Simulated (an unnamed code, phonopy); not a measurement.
# SrCl2: static energy against volume, fitted and tested on a withheld row

System: SrCl2, 1 Sr and 2 Cl in the cell, space group Fm-3m. From the study “SrCl2 (Fm-3m): a volume series of phonon spectra”.

Method: DFT PBE, scalar-relativistic, plane waves, PAW (unnamed code). Settings shared by all rows: cutoff 420 eV.

The table, with one value held back:

```tsv
volume (Å³/atom)	static energy (meV/atom)
28.215	2.93
28.652	0.72
29.088	0.00
29.524	0.66
29.961	2.59
30.542	?
```

**Question.** Choose a law, fit it, and give the withheld static energy (volume = 30.542 Å³/atom).

**Law.** Energy against volume follows the Birch–Murnaghan form, which is a polynomial in the Eulerian strain: second order (which fixes B′ at 4), a parabola in t = (V/29.524)^(−2/3) − 1. In symbols, E = c0 + c1 t + c2 t², with static energy in meV/atom.

**Fit.** Least squares on 5 rows gives c0 = 0.65623, c1 = -132.85 and c2 = 6740.42.

```tsv
volume (Å³/atom)	t	computed	fit	computed − fit
28.215	0.030695	2.93	2.929	0.001
28.652	0.020188	0.72	0.721	-0.001
29.088	0.0099679	0.00	0.002	-0.002
29.524	0	0.66	0.656	0.004
29.961	-0.0097475	2.59	2.592	-0.002
```

The slope vanishes at t = 0.009855, so the minimum lies at V = 29.524 × (1 + t)^(−3/2) = 29.09 Å³/atom. There B = V d²E/dV² = (4/9)(1 + t)² (d²E/dt²) / V = 33.6 GPa.

**Prediction.** At volume = 30.542 Å³/atom, t = -0.022346, so the law predicts 6.991 meV/atom. The computed value is 6.95 meV/atom, 0.041 below the prediction. The row lies beyond the fitted rows, so this is an extrapolation. The miss is 19 times the rms residual of the fit, 0.002.

Measured cost of this study's runs, whether or not they are used above (unnamed code, PBE, SrCl2, 3 atoms, cutoff 420 eV), all on 4 threads of Arm Neoverse V1, shared host:

| run | k-mesh | q-mesh | runs | wall time |
| --- | --- | --- | --- | --- |
| SCF | 4×4×4 | – | 1 | 0.83 s |
| cell relaxation | 6×6×6 | – | 2 | 1.4 to 1.5 s each |
| DFPT phonons | 6×6×6 | 2×2×2 | 6 | 20 s each |
| SCF | 6×6×6 | – | 5 | 0.5 to 0.66 s each |

[Logs are printed without paths, hosts, clocks, repeated set-up lines and the standing remarks that a program may print on its own settings, such as how far it seeks lower states.]

[Hosts, paths, dates, database ids (printed as entryN), source tags and the programs' standing remarks are cut or masked in the printed files.]

[A step with changed settings may run another functional than the one named; its input shows which.]
